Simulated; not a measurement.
# MnS: exchange against the Hubbard U, a fit and a prediction

How does one exchange coupling of MnS follow the Hubbard U? One row of the series is withheld as a test of the fit.

Main program and level: unnamed code; PBEsol with U = 4 eV on Mn d; plane-wave spin-polarised DFT, collinear, default PAW files, exchange couplings from one run's states.

The database entry behind the starting cell differs from later determinations by our own check (an axis about 0.2 % short against later determinations), so it need not match the best structure at ambient conditions.

## (1) The starting structure

It takes space group Fm-3m (No. 225, cubic). Conventional cell: a = 5.209 Å, b = 5.209 Å, c = 5.209 Å, α = 90.00°, β = 90.00°, γ = 90.00°. Nearest to Mn lie 6 S at 2.60 Å. Nearest to S lie 6 Mn at 2.60 Å. Farther neighbours and most contacts between anions are not listed.

## (2) The reference run

Input file input.yaml:

```yaml
crystal:
  lattice:
    - [0.0, 2.6045, 2.6045]
    - [2.6045, 0.0, 2.6045]
    - [5.209, 5.209, 0.0]
  atoms:
    - { symbol: Mn, position: [0.0, 0.0, 0.0], spin: 4.4 }
    - { symbol: Mn, position: [0.0, 0.0, 0.5], spin: -4.4 }
    - { symbol: S, position: [0.5, 0.5, 0.25] }
    - { symbol: S, position: [0.5, 0.5, 0.75] }
magnetization:
  spin_polarized: true
kpoints:
  mp_grid: { grid: [10, 10, 5] }
  band_path:
    path:
      - [0.0, 0.0, 0.0]
      - [0.0, 0.0, -0.5]
      - [0.3125, 0.625, 0.125]
      - [0.3125, 0.6875, 0.5]
      - [0.5, 0.5, 0.5]
      - [0.0, 0.0, 0.0]
      - [0.34375, 0.6875, 0.6875]
    npoints: 11
hamiltonian:
  xc: pbesol
  hubbard:
    sites: [{ species: Mn, l: d, u_eff: 4.0, starting_ns: occupation_matrices }]
    projectors: ortho-atomic
scf:
  occupations: { method: fermi_dirac, width: 0.1 }
  lower_state_search: "off"
output:
  write_bands: true
  eigenstates:
    nscf_kmesh: { grid: [10, 10, 5] }
    top_band: c31
    exchange_couplings: { magnetic: [{ species: Mn }] }
checkpoint:
  read: ground.run
```

Run with:

```sh
$ dft run input.yaml --threads 4 --pin off --max-ram 8192MiB --backend cpu --events-out ev --progress --plain --runs-dir out
```

Numbers of over 12 decimals in the logs are rounded to 6 here.

Output:

```text
[...]
k-point 1 ↑: bands = [... 17 lower, 8.1697, 8.1697, 9.0940, 9.0940, 12.5498, 12.6420, 12.6420, 13.0289, ... 6 higher]
  k-point 2 ↑: bands = [... 17 lower, 7.9083, 7.9083, 9.4150, 9.4150, 12.3739, 12.5614, 12.5614, 13.2168, ... 6 higher]
  k-point 57 ↓: bands = [... 17 lower, 6.0995, 6.6722, 7.5216, 8.5663, 12.1772, 12.9922, 13.0949, 13.1169, ... 6 higher]
Occupation matrices written to <dir>
[key lines of the parts left out:]
SCF converged after 11 iterations
Magnetization: 0.0000 μB (21.0000 up, 21.0000 down)
Free energy (F): -9507.339851 eV
Fermi energy:    10.527530 eV
```

It took 3.6 min on 4 threads of Arm Neoverse V1, shared host; peak memory 1.3 GiB.

The state is antiferromagnetic, the couplings are taken by the formula for constrained moments, and E = −Σ J_ij e_i·e_j over ordered pairs of unit vectors. The series follows the Mn–Mn pairs at 5.21 Å that are the strongest in this run. The other runs read the same saved state with another U_eff and converge it again.

## (3) The series

| U (eV) | J (meV) | mean-field temperature (K) | largest moment (μB) | cheapest rotation on the mesh | gap |
| --- | --- | --- | --- | --- | --- |
| 0 | -6.113 | 267 | 4.14 | not negative | open |
| 2.4 | ? | ? | ? | ? | ? |
| 4 | -2.199 | 83.9 | 4.41 | not negative | open |
| 5.6 | -0.9303 | 28.7 | 4.47 | not negative | open |

The cheapest rotation is the lowest energy of a small turn of the moments; a negative one marks a state that is not the lowest by its couplings. Wanted: J at U = 2.4 eV.

## (4) The fit

As a first guess: antiferromagnetic exchange by virtual hops, direct or through an anion, goes as t²/(U + Δ) in its simplest form, with a hopping t and an offset Δ that U does not change. Then 1/|J| is a straight line in U: 1/|J| = a + b U.

| x = U | y = 1/\|J\| | x − x̄ | y − ȳ | fit |
| --- | --- | --- | --- | --- |
| 0 | 0.1636 | -3.20 | -0.401 | 0.09901 |
| 4 | 0.4548 | 0.800 | -0.110 | 0.6808 |
| 5.6 | 1.075 | 2.4 | 0.511 | 0.9135 |

With x̄ = 3.200 and ȳ = 0.5644, least squares gives b = Σ(x − x̄)(y − ȳ)/Σ(x − x̄)² = 0.1454 and a = ȳ − b x̄ = 0.09901. At x = 2.4 the line gives y = 0.4481, so J = -2.23 meV.

## (5) Summary of results

| Quantity | Value |
| --- | --- |
| J predicted by the fit | -2.23 meV |
| J of the withheld run | -3.75 meV |
| mean-field temperature of the withheld run | 153 K |
| largest moment of the withheld run | 4.33 μB |
| its cheapest rotation and gap | not negative, open |

What this shows: The fit predicts -2.23 meV, and the withheld run gave -3.75 meV: a miss of 41 %. The line holds the rows used within 66 % of J, so this law does not describe the series. No offset Δ is read from this fit. A straight line in J itself holds these rows as well or better (within 11 %), so the series does not single out the hopping form. In 3 of the 4 runs the program gave no Tyablikov temperature (mean unsettled).

Caveats: Leaving out the upper third of the empty bands moves the rigid couplings by up to 5.1 % in these runs, a measure of how firm the rows are. Temperatures are mean-field values for classical spins, which lie above the model's own transition. Against total energies, these couplings put the other orders at 23 meV («antiferro q=(0,1/2,1/2) +−», self-consistent 36) and 40 meV («ferro +», self-consistent 54) a magnetic atom above «antiferro q=(0,0,1/2) +−» (free energies at a smearing of 0.1 eV; pairs out to 11.1 Å, the last 1 Å of which moves the sums by up to 0.27 meV; q in fractions of the reciprocal vectors of the smallest cell). The cell is a database entry; whether it is the phase that this substance takes at low temperature was not checked, so the results belong to this structure alone. The program's own search for lower states was off in the run that this rests on.

[Logs and program files are shortened in this print: banners, set-up blocks, solver, clock and traceback lines can be left out without a mark of their own.]

[Logs are printed without paths, hosts, clocks, repeated set-up lines and the standing remarks that a program may print on its own settings, such as how far it seeks lower states.]

[Hosts, paths, dates, database ids (printed as entryN), source tags and the programs' standing remarks are cut or masked in the printed files.]

[Where a cell is said to come from a database of computed structures, the database is the Materials Project.]
